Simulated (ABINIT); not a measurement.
## Quasiparticle gap of LiBr (Fm-3m) in ABINIT

Aim: the G0W0 gap of LiBr (Fm-3m) on PBE with spin-orbit coupling, step by step.

Main program and level: ABINIT 10.8.3; PBE and many-body steps on it, plane waves.

## (1) Starting point

It takes space group Fm-3m (No. 225, cubic). The conventional cell has a = 5.501 Å, b = 5.501 Å, c = 5.501 Å, α = 90.00°, β = 90.00°, γ = 90.00°. Li has 6 Br at 2.75 Å nearest. Nearest to Br lie 6 Li at 2.75 Å. Farther neighbours and most contacts between anions are not listed.

Structure file:

```cif
data_structure
_symmetry_space_group_name_H-M 'Fm-3m'
_symmetry_Int_Tables_number 225
_cell_length_a 5.5013
_cell_length_b 5.5013
_cell_length_c 5.5013
_cell_angle_alpha 90.000
_cell_angle_beta 90.000
_cell_angle_gamma 90.000
_cell_volume 166.49
loop_
_atom_site_label
_atom_site_type_symbol
_atom_site_symmetry_multiplicity
_atom_site_Wyckoff_symbol
_atom_site_fract_x
_atom_site_fract_y
_atom_site_fract_z
_atom_site_occupancy
Li1 Li 4 a 0.00000 0.00000 0.00000 1
Br1 Br 4 b 0.50000 0.00000 0.00000 1
```

The cell and positions come from the Crystallography Open Database and are kept as given unless a step says otherwise.

## (2) Ground state

This step: ABINIT 10.8.3; DFT, PBE with spin-orbit coupling, plane waves, norm-conserving pseudopotentials.

The ground-state density comes first.

Input file run.abi:

```
acell 3*1.0 Angstrom
rprim 
  0.000000000000 2.750650000000 2.750650000000
  2.750650000000 0.000000000000 2.750650000000
  2.750650000000 2.750650000000 0.000000000000
ntypat 2
znucl 3 35
natom 2
typat 1 2
xred 
  0.000000000000 0.000000000000 0.000000000000
  0.500000000000 0.500000000000 0.500000000000
pp_dirpath "pseudos"
pseudos "Li.upf, Br.upf"
ecut 33
nspinor 2
ngkpt 6 6 6
nshiftk 1
shiftk 0 0 0
kptopt 1
chksymbreak 0
nband 20
occopt 1
tolvrs 1e-10
nstep 60
prtwf 0
optforces 0
optstress 0
indata_prefix "in"
outdata_prefix "out"
tmpdata_prefix "tmp"
```

The run is started by

```console
OMP_NUM_THREADS=1 mpirun -n 4 abinit run.abi > log
```

Numbers of over 12 decimals in the logs are rounded to 6 here.

The log of the run:

```text
.Version 10.8.3 of ABINIT. v10.8.2 released Aug 2026.

 Symmetries : space group Fm -3 m (#225); Bravais cF (face-center cubic)
================================================================================
 Values of the parameters that define the memory need of the present run
     intxc =       0    ionmov =       0      iscf =       7    lmnmax =      16
     lnmax =      16     mgfft =      40  mpssoang =       5    mqgrid =    3001
     natom =       2  nloc_mem =       1    nspden =       1   nspinor =       2
    nsppol =       1      nsym =      48    n1xccc =    2501    ntypat =       2
    occopt =       1   xclevel =       2
-    mband =          20        mffmem =           1         mkmem =           4
       mpw =        2637          nfft =       64000          nkpt =          16
================================================================================
  Rough estimation (10% accuracy) of disk space for files :
================================================================================

--------------------------------------------------------------------------------
------------- Echo of variables that govern the present computation ------------
--------------------------------------------------------------------------------
 -outvars: echo values of preprocessed input variables --------
            acell      1.8897261259E+00  1.8897261259E+00  1.8897261259E+00 Bohr

      chksymbreak           0
             ecut      3.30000000E+01 Hartree
-          fftalg         312

              ixc     -101130
              kpt      0.00000000E+00  0.00000000E+00  0.00000000E+00
                       1.66666667E-01  0.00000000E+00  0.00000000E+00
                       3.33333333E-01  0.00000000E+00  0.00000000E+00
                       5.00000000E-01  0.00000000E+00  0.00000000E+00
                       1.66666667E-01  1.66666667E-01  0.00000000E+00
                       3.33333333E-01  1.66666667E-01  0.00000000E+00
                       5.00000000E-01  1.66666667E-01  0.00000000E+00
                      -3.33333333E-01  1.66666667E-01  0.00000000E+00
                      -1.66666667E-01  1.66666667E-01  0.00000000E+00
   [... 5 further rows ...]
                      -3.33333333E-01  3.33333333E-01  1.66666667E-01
                      -3.33333333E-01  5.00000000E-01  1.66666667E-01
         kptrlatt        6    0    0      0    6    0      0    0    6
          kptrlen      4.41062819E+01
P           mkmem           4
            natom           2
            nband          20
            ngfft          40      40      40
             nkpt          16
          nspinor           2
            nstep          60
             nsym          48
           ntypat           2
              occ      1.000000  1.000000  1.000000  1.000000  1.000000  1.000000
                       1.000000  1.000000  1.000000  1.000000  0.000000  0.000000
                       0.000000  0.000000  0.000000  0.000000  0.000000  0.000000
                       0.000000  0.000000
        optforces           0
        optstress           0
            prtwf           0
            rprim      0.0000000000E+00  2.7506500000E+00  2.7506500000E+00
[...]
spgroup         225

           tolvrs      1.00000000E-10

             xred      0.0000000000E+00  0.0000000000E+00  0.0000000000E+00
[...]
znucl        3.00000   35.00000

================================================================================

 chkinp: Checking input parameters for consistency.

================================================================================
== DATASET  1 ==================================================================
-   mpi_nproc: 4, omp_nthreads: 1 (-1 if OMP is not activated)

--- !DatasetInfo
iteration_state: {dtset: 1, }
dimensions: {natom: 2, nkpt: 16, mband: 20, nsppol: 1, nspinor: 2, nspden: 1, mpw: 2637, }
cutoff_energies: {ecut:  33.0, pawecutdg:  -1.0, }
electrons: {nelect:   1.00000000E+01, charge:   0.00000000E+00, occopt:   1.00000000E+00, tsmear:   1.00000000E-02, }

 Real(R)+Recip(G) space primitive vectors, cartesian coordinates (Bohr,Bohr^-1):
 R(1)=  0.0000000  5.1979752  5.1979752  G(1)= -0.0961913  0.0961913  0.0961913
 R(2)=  5.1979752  0.0000000  5.1979752  G(2)=  0.0961913 -0.0961913  0.0961913
 R(3)=  5.1979752  5.1979752  0.0000000  G(3)=  0.0961913  0.0961913 -0.0961913
 Unit cell volume ucvol=  2.8088762E+02 bohr^3
 Angles (23,13,12)=  6.00000000E+01  6.00000000E+01  6.00000000E+01 degrees

 getcut: wavevector=  0.0000  0.0000  0.0000  ngfft=  40  40  40
         ecut(hartree)=     33.000   => boxcut(ratio)=   2.10421

--- Pseudopotential description ------------------------------------------------
- Li Generated using ONCVPSP code by D. R. Hamann
-  3.00000   3.00000  180418                  znucl, zion, pspdat
12 -101130 1 -1 1944                          pspcod,pspxc,lmax,lloc,mmax
     nproj     2     2     0     0
     spin-orbit psp
        nprojso     3     0     0
  pspatm : epsatm=    2.74388100
         --- l  ekb(1:nproj) -->
[...]
spin-orbit 1    0.001498   -0.000454    0.000195
 pspatm: atomic psp has been read  and splines computed

- Br Generated using ONCVPSP code by D. R. Hamann
- 35.00000   7.00000  180423                  znucl, zion, pspdat
12 -101130 2 -1 1110                          pspcod,pspxc,lmax,lloc,mmax
     nproj     2     3     3     0
     spin-orbit psp
        nprojso     4     4     0
  pspatm : epsatm=   11.65225461
         --- l  ekb(1:nproj) -->
             0    0.878030    8.455347
             1    5.296960    0.884184    0.010490
             2    2.601663    0.386433    0.000588
  spin-orbit 1    0.408712   -0.253934    0.061012   -0.000372
  spin-orbit 2    0.108928   -0.011508    0.005488   -0.000068
 pspatm: atomic psp has been read  and splines computed

   1.43961356E+02                                ecore*ucvol(ha*bohr**3)
--------------------------------------------------------------------------------

_setup2: Arith. and geom. avg. npw (full set) are    2543.153    2543.120

================================================================================

--- !BeginCycle
iteration_state: {dtset: 1, }
solver: {iscf: 7, nstep: 60, nline: 4, wfoptalg: 0, }
tolerances: {tolvrs: 1.00E-10, }

     iter   Etot(hartree)      deltaE(h)  residm     vres2
 ETOT  1  -23.038888059446    -2.304E+01 4.211E-02 1.987E+01
 ETOT  2  -23.052549601860    -1.366E-02 1.660E-03 9.074E-01
 ETOT  3  -23.052616872501    -6.727E-05 2.846E-04 7.269E-02
 ETOT  4  -23.052618803595    -1.931E-06 1.622E-03 3.027E-03
 ETOT  5  -23.052618907167    -1.036E-07 3.010E-05 5.318E-05
 ETOT  6  -23.052618908926    -1.759E-09 4.164E-04 1.061E-06
 ETOT  7  -23.052618908966    -3.950E-11 2.424E-05 1.271E-08
 ETOT  8  -23.052618908966    -3.197E-13 5.022E-05 4.804E-11

 At SCF step    8       vres2   =  4.80E-11 < tolvrs=  1.00E-10 =>converged.

--- !ResultsGS
iteration_state: {dtset: 1, }
comment   : Summary of ground state results
lattice_vectors:
- [  0.0000000,   5.1979752,   5.1979752, ]
- [  5.1979752,   0.0000000,   5.1979752, ]
- [  5.1979752,   5.1979752,   0.0000000, ]
lattice_lengths: [   7.35105,    7.35105,    7.35105, ]
lattice_angles: [ 60.000,  60.000,  60.000, ] # degrees, (23, 13, 12)
lattice_volume:   2.8088762E+02
convergence: {deltae: -3.197E-13, res2:  4.804E-11, residm:  5.022E-05, diffor:  0.000E+00, }
etotal    :  -2.30526189E+01
entropy   :   0.00000000E+00
fermie    :   2.94384141E-02
cartesian_stress_tensor: null
pressure_GPa: null
xred      :
- [  0.0000E+00,   0.0000E+00,   0.0000E+00, Li]
- [  5.0000E-01,   5.0000E-01,   5.0000E-01, Br]
cartesian_forces: null
force_length_stats: {min: null, max: null, mean: null, }

 Integrated electronic density in atomic spheres:
 ------------------------------------------------
 Atom  Sphere_radius  Integrated_density
    1        2.00000          2.15256819
    2        2.00000          4.27228199
================================================================================

 ----iterations are completed or convergence reached----

 Mean square residual over all n,k,spin=   29.241E-08; max=  50.218E-06
 reduced coordinates (array xred) for    2 atoms
       0.000000000000      0.000000000000      0.000000000000
       0.500000000000      0.500000000000      0.500000000000
 rms dE/dt=  0.0000E+00; max dE/dt=  0.0000E+00; dE/dt below (all hartree)
    1       0.000000000000      0.000000000000      0.000000000000
    2       0.000000000000      0.000000000000      0.000000000000

 cartesian coordinates (angstrom) at end:
    1      0.000000     0.000000     0.000000
    2      2.750650     2.750650     2.750650
 length scales=  1.889726125908  1.889726125908  1.889726125908 bohr
              =  1.000000000000  1.000000000000  1.000000000000 angstroms
 prteigrs : about to open file out_EIG
 Fermi (or HOMO) energy (hartree) =   0.02944   Average Vxc (hartree)=  -0.31328
 Eigenvalues (hartree) for nkpt=  16  k points:
 kpt#   1, nband= 20, wtk=  0.00463, kpt=  0.0000  0.0000  0.0000 (reduced coord)
  -1.60717   -1.60717   -0.47055   -0.47055    0.00944    0.00944    0.02944    0.02944
   0.02944    0.02944    0.20441    0.20441    0.40921    0.40921    0.40921    0.40921
   0.40973    0.40973    0.47251    0.47303
 prteigrs : prtvol=0 or 1, do not print more k-points.

--- !EnergyTerms
iteration_state     : {dtset: 1, }
comment             : Components of total free energy in Hartree
kinetic             :  9.59049978529884E+00
hartree             :  3.26681202837776E+00
xc                  : -6.90212440223957E+00
Ewald energy        : -1.49909710692420E+01
psp_core            :  5.12522967297319E-01
local_psp           : -1.20882916768581E+01
non_local_psp       : -2.44106654160006E+00
total_energy        : -2.30526189089659E+01
total_energy_eV     : -6.27293717113275E+02
band_energy         : -4.27307078662052E+00

== END DATASET(S) ==============================================================
================================================================================

 -outvars: echo values of variables after computation  --------
           etotal     -2.3052618909E+01
            nband          20
             nkpt          16
          spgroup         225
 [... the other variables as echoed above ...]

 Calculation completed.
```

Wall time 14 s (4 MPI ranks of Intel Xeon Platinum 8488C (Sapphire Rapids), shared host); peak memory 0.35 GiB; 57 s of CPU time.

Numbers from this step:

```
total energy               : -627.2937 eV
gap                        : 4.761 eV
k of the valence top       : 0, 0, 0
k of the conduction bottom : 0, 0, 0
least direct gap           : 4.761 eV
```

The gap is direct, at Γ.

## (3) Bands along the symmetry lines

The cheap functional maps the bands first; the places of the edges decide which points the dearer methods must see.

Input file run.abi:

```
acell 3*1.0 Angstrom
rprim 
  0.000000000000 2.750650000000 2.750650000000
  2.750650000000 0.000000000000 2.750650000000
  2.750650000000 2.750650000000 0.000000000000
ntypat 2
znucl 3 35
natom 2
typat 1 2
xred 
  0.000000000000 0.000000000000 0.000000000000
  0.500000000000 0.500000000000 0.500000000000
pp_dirpath "pseudos"
pseudos "Li.upf, Br.upf"
ecut 33
nspinor 2
iscf -2
irdden 1
kptopt 0
nkpt 26
kpt 
  0.00000000 0.00000000 0.00000000
  0.12500000 0.00000000 0.12500000
  0.25000000 0.00000000 0.25000000
  0.37500000 0.00000000 0.37500000
  0.50000000 0.00000000 0.50000000
  0.53125000 0.06250000 0.53125000
  0.56250000 0.12500000 0.56250000
  0.59375000 0.18750000 0.59375000
  0.62500000 0.25000000 0.62500000
  0.37500000 0.37500000 0.75000000
  0.28125000 0.28125000 0.56250000
  0.18750000 0.18750000 0.37500000
  0.09375000 0.09375000 0.18750000
  0.00000000 0.00000000 0.00000000
  0.12500000 0.12500000 0.12500000
  0.25000000 0.25000000 0.25000000
  0.37500000 0.37500000 0.37500000
  0.50000000 0.50000000 0.50000000
  0.50000000 0.43750000 0.56250000
  0.50000000 0.37500000 0.62500000
  0.50000000 0.31250000 0.68750000
  0.50000000 0.25000000 0.75000000
  0.50000000 0.18750000 0.68750000
  0.50000000 0.12500000 0.62500000
  0.50000000 0.06250000 0.56250000
  0.50000000 0.00000000 0.50000000
istwfk *1
nband 26
nbdbuf 6
tolwfr 1e-08
nstep 40
prtwf 0
prtvol 0
indata_prefix "in"
outdata_prefix "out"
tmpdata_prefix "tmp"
```

The log of the run:

```text
.Version 10.8.3 of ABINIT. v10.8.2 released Aug 2026.

 Symmetries : space group Fm -3 m (#225); Bravais cF (face-center cubic)
[... echo of the input left out ...]
== DATASET  1 ==================================================================
-   mpi_nproc: 4, omp_nthreads: 1 (-1 if OMP is not activated)

--- !DatasetInfo
iteration_state: {dtset: 1, }
dimensions: {natom: 2, nkpt: 26, mband: 26, nsppol: 1, nspinor: 2, nspden: 1, mpw: 2637, }
cutoff_energies: {ecut:  33.0, pawecutdg:  -1.0, }
electrons: {nelect:   1.00000000E+01, charge:   0.00000000E+00, occopt:   1.00000000E+00, tsmear:   1.00000000E-02, }

 Real(R)+Recip(G) space primitive vectors, cartesian coordinates (Bohr,Bohr^-1):
 R(1)=  0.0000000  5.1979752  5.1979752  G(1)= -0.0961913  0.0961913  0.0961913
 R(2)=  5.1979752  0.0000000  5.1979752  G(2)=  0.0961913 -0.0961913  0.0961913
 R(3)=  5.1979752  5.1979752  0.0000000  G(3)=  0.0961913  0.0961913 -0.0961913
 Unit cell volume ucvol=  2.8088762E+02 bohr^3
 Angles (23,13,12)=  6.00000000E+01  6.00000000E+01  6.00000000E+01 degrees

 getcut: wavevector=  0.0000  0.0000  0.0000  ngfft=  40  40  40
         ecut(hartree)=     33.000   => boxcut(ratio)=   2.10421

--- Pseudopotential description ------------------------------------------------
- Li Generated using ONCVPSP code by D. R. Hamann
-  3.00000   3.00000  180418                  znucl, zion, pspdat
12 -101130 1 -1 1944                          pspcod,pspxc,lmax,lloc,mmax
     nproj     2     2     0     0
     spin-orbit psp
        nprojso     3     0     0
  pspatm : epsatm=    2.74388100
         --- l  ekb(1:nproj) -->
             0   -4.951545   -1.544799
             1   -2.250662   -0.474686
  spin-orbit 1    0.001498   -0.000454    0.000195
 pspatm: atomic psp has been read  and splines computed

- Br Generated using ONCVPSP code by D. R. Hamann
- 35.00000   7.00000  180423                  znucl, zion, pspdat
12 -101130 2 -1 1110                          pspcod,pspxc,lmax,lloc,mmax
     nproj     2     3     3     0
     spin-orbit psp
        nprojso     4     4     0
  pspatm : epsatm=   11.65225461
         --- l  ekb(1:nproj) -->
             0    0.878030    8.455347
             1    5.296960    0.884184    0.010490
             2    2.601663    0.386433    0.000588
  spin-orbit 1    0.408712   -0.253934    0.061012   -0.000372
  spin-orbit 2    0.108928   -0.011508    0.005488   -0.000068
 pspatm: atomic psp has been read  and splines computed

--------------------------------------------------------------------------------

================================================================================
 prteigrs : about to open file out_EIG
 Non-SCF case, kpt    1 (  0.00000  0.00000  0.00000), residuals and eigenvalues=
  8.51E-10  6.14E-09  3.46E-09  3.41E-09  4.21E-09  8.47E-09  9.11E-10  2.01E-09
  3.45E-09  9.42E-09  1.59E-09  6.67E-09  3.49E-09  4.03E-09  7.98E-09  5.42E-09
[...]
6.70E-08  5.16E-07
[...]
Non-SCF case, kpt    3 (  0.25000  0.00000  0.25000), residuals and eigenvalues=
[...]
Non-SCF case, kpt   25 (  0.50000  0.06250  0.56250), residuals and eigenvalues=
[...]
Non-SCF case, kpt   26 (  0.50000  0.00000  0.50000), residuals and eigenvalues=
[...]
2.8456E-01  2.8456E-01  4.4880E-01  4.4880E-01  4.7822E-01  4.7822E-01
  4.8269E-01  4.8269E-01  6.0342E-01  6.0342E-01  6.6781E-01  6.6814E-01
[...]
--- !ResultsGS
iteration_state: {dtset: 1, }
comment   : Summary of ground state results
lattice_vectors:
- [  0.0000000,   5.1979752,   5.1979752, ]
- [  5.1979752,   0.0000000,   5.1979752, ]
- [  5.1979752,   5.1979752,   0.0000000, ]
lattice_lengths: [   7.35105,    7.35105,    7.35105, ]
lattice_angles: [ 60.000,  60.000,  60.000, ] # degrees, (23, 13, 12)
lattice_volume:   2.8088762E+02
convergence: {deltae:  0.000E+00, res2:  0.000E+00, residm:  9.980E-09, diffor:  0.000E+00, }
etotal    :  -2.30526189E+01
entropy   :   0.00000000E+00
fermie    :   2.94384141E-02
cartesian_stress_tensor: null
pressure_GPa: null
xred      :
- [  0.0000E+00,   0.0000E+00,   0.0000E+00, Li]
- [  5.0000E-01,   5.0000E-01,   5.0000E-01, Br]
cartesian_forces: null
force_length_stats: {min: null, max: null, mean: null, }

 Integrated electronic density in atomic spheres:
 ------------------------------------------------
 Atom  Sphere_radius  Integrated_density
    1        2.00000          2.15256819
    2        2.00000          4.27228199
================================================================================

 ----iterations are completed or convergence reached----

 Mean square residual over all n,k,spin=   41.098E-10; max=  99.796E-10
 reduced coordinates (array xred) for    2 atoms
       0.000000000000      0.000000000000      0.000000000000
       0.500000000000      0.500000000000      0.500000000000

 cartesian coordinates (angstrom) at end:
    1      0.000000     0.000000     0.000000
    2      2.750650     2.750650     2.750650
 length scales=  1.889726125908  1.889726125908  1.889726125908 bohr
              =  1.000000000000  1.000000000000  1.000000000000 angstroms
 prteigrs : about to open file out_EIG
 Eigenvalues (hartree) for nkpt=  26  k points:
 kpt#   1, nband= 26, wtk=  1.00000, kpt=  0.0000  0.0000  0.0000 (reduced coord)
[...]
kpt#   2, nband= 26, wtk=  1.00000, kpt=  0.1250  0.0000  0.1250 (reduced coord)
[...]
kpt#   3, nband= 26, wtk=  1.00000, kpt=  0.2500  0.0000  0.2500 (reduced coord)
[...]
kpt#  25, nband= 26, wtk=  1.00000, kpt=  0.5000  0.0625  0.5625 (reduced coord)
[...]
0.66872    0.66907
 kpt#  26, nband= 26, wtk=  1.00000, kpt=  0.5000  0.0000  0.5000 (reduced coord)
[...]
-0.01346   -0.01346    0.25239    0.25239    0.28456    0.28456    0.44880    0.44880
   0.47822    0.47822    0.48269    0.48269    0.60342    0.60342    0.66781    0.66814
   0.66871    0.66900

== END DATASET(S) ==============================================================
================================================================================

 -outvars: echo values of variables after computation  --------
            nband          26
             nkpt          26
          spgroup         225
 [... the other variables as echoed above ...]

 Calculation completed.
```

Elapsed: 15 s, on 4 MPI ranks; peak memory 0.34 GiB; 61 s of CPU time.

Numbers from this step:

```
gap                        : 4.761 eV
k of the valence top       : 0, 0, 0
k of the conduction bottom : 0, 0, 0
least direct gap           : 4.761 eV
```

The gap is 4.761 eV, as in the run before at this level.

Electronic bands along the path, in eV, zero at the top of the highest filled band; v1 is the highest filled band, c1 the lowest empty one:

```csv
point,v4,v3,v2,v1,c1,c2,c3,c4
Γ,0.00,0.00,0.00,0.00,4.76,4.76,10.33,10.33
halfway,-0.91,-0.91,-0.63,-0.63,6.98,6.98,8.07,8.07
X,-1.45,-1.45,-1.17,-1.17,6.07,6.07,6.94,6.94
halfway,-1.59,-1.59,-1.18,-1.18,6.25,6.25,7.37,7.37
U,-2.01,-2.01,-1.01,-1.01,6.47,6.47,8.55,8.55
jump to K,-2.01,-2.01,-1.01,-1.01,6.47,6.47,8.55,8.55
halfway,-1.08,-1.08,-0.23,-0.23,6.55,6.55,8.68,8.68
Γ,0.00,0.00,0.00,0.00,4.76,4.76,10.33,10.33
halfway,-0.47,-0.47,-0.14,-0.14,5.79,5.79,9.03,9.03
L,-0.61,-0.61,-0.27,-0.27,5.45,5.45,7.93,7.93
halfway,-1.53,-1.53,-0.75,-0.75,6.88,6.88,7.71,7.71
W,-2.19,-2.19,-1.29,-1.29,7.83,7.83,8.40,8.40
halfway,-1.68,-1.68,-1.26,-1.26,6.58,6.58,7.65,7.65
X,-1.45,-1.45,-1.17,-1.17,6.07,6.07,6.94,6.94
```

[end of part 1 of 2]

[Paths, hosts, dates, memory and timing lines, banners, echoed tables and standing remarks are left out of the program output.]

[Logs are printed without paths, hosts, clocks, repeated set-up lines and the standing remarks that a program may print on its own settings, such as how far it seeks lower states.]

[Runs of the session that timed out or met a known fault of the program may be left out.]

[Hosts, paths, dates, database ids (printed as entryN), source tags and the programs' standing remarks are cut or masked in the printed files.]

[G0W0 gaps are taken among the corrected bands and points alone; a level outside them can change the order at an edge.]

[Where the unnamed code stands beside ABINIT at settings called matched, ABINIT's density can come from a denser mesh and the files from another edition; pairs whose starting gaps differed by over 0.03 eV were left out, so agreement reads better than it is.]
